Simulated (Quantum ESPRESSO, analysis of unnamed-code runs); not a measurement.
### Al2O3 (R-3c):Hf_Al, the line between charges +1/0 (Quantum ESPRESSO)

The cell holds 80 atoms: 31 Al, 1 Hf and 48 O. Cell: a = 10.377 Å, b = 10.377 Å, c = 10.377 Å, α = 55.3°, β = 55.3°, γ = 55.3°. It derives from Al2O3. Nearest the centre at fractional (0.426, 0.426, 0.426): Hf2 at 0.18 Å, O47 at 2.06 Å, O18 at 2.07 Å, O25 at 2.07 Å, O49 at 2.07 Å, O26 at 2.07 Å, O20 at 2.08 Å, Al1 at 2.68 Å.

```yaml
method: Quantum ESPRESSO plane-wave DFT, PBE, GBRV 1.5 PBE potentials; relaxation of all atoms of a defect supercell at fixed charge in a uniform background (and 2 further levels or steps)
program: Quantum ESPRESSO 7.5 and analysis of the unnamed code runs 0.2.0
settings_of_one_run: cutoff 612.256 eV, 205 bands, valence Hf: 12.0, O: 6.0, Al: 3.0 e, potential kinds Hf: us, O: us, Al: us
cost: 12 runs, 42 min in all on 4 MPI ranks of Arm Neoverse V2, shared host (the runs of this entry)
notes: The program’s warnings: negative rho. These are differences at fixed charge from uncorrected cell energies; ions beyond the cell can’t answer, so in an ionic host they are too small. No level is placed here, since that needs the host’s edges and a correction. Limits: one start from small random displacements, which can miss a deeper distorted minimum; one cell of 80 atoms at the zone centre, images 9.6 Å apart; that one point can miss the host’s band edges, so a level near an edge may be bound by the sampling alone; PBE makes the gap too small and tends to spread out bound carriers; no spin–orbit coupling, which matters for the heavy atoms here.
delta_q: 1.37 amu½ Å
relaxation_energy_of_charge_plus_1: 0.28 eV
relaxation_energy_of_charge_0: 0.13 eV
huang_rhys_factor_of_charge_0: 5.4
```

The change of charge moves the atoms by ΔQ = 1.37 amu½ Å, and the cell's lattice takes up 0.28 eV (charge +1) and 0.13 eV (charge 0). From the minimum of charge 0 to that of charge +1 the largest moves are 0.07 to 0.08 Å, by 3 O, 1 Hf and 2 Al atoms, 0.2 to 3.8 Å from the defect's centre.

[Logs are printed without paths, hosts, clocks, repeated set-up lines and the standing remarks that a program may print on its own settings, such as how far it seeks lower states.]

[Hosts, paths, dates, database ids (printed as entryN), source tags and the programs' standing remarks are cut or masked in the printed files.]
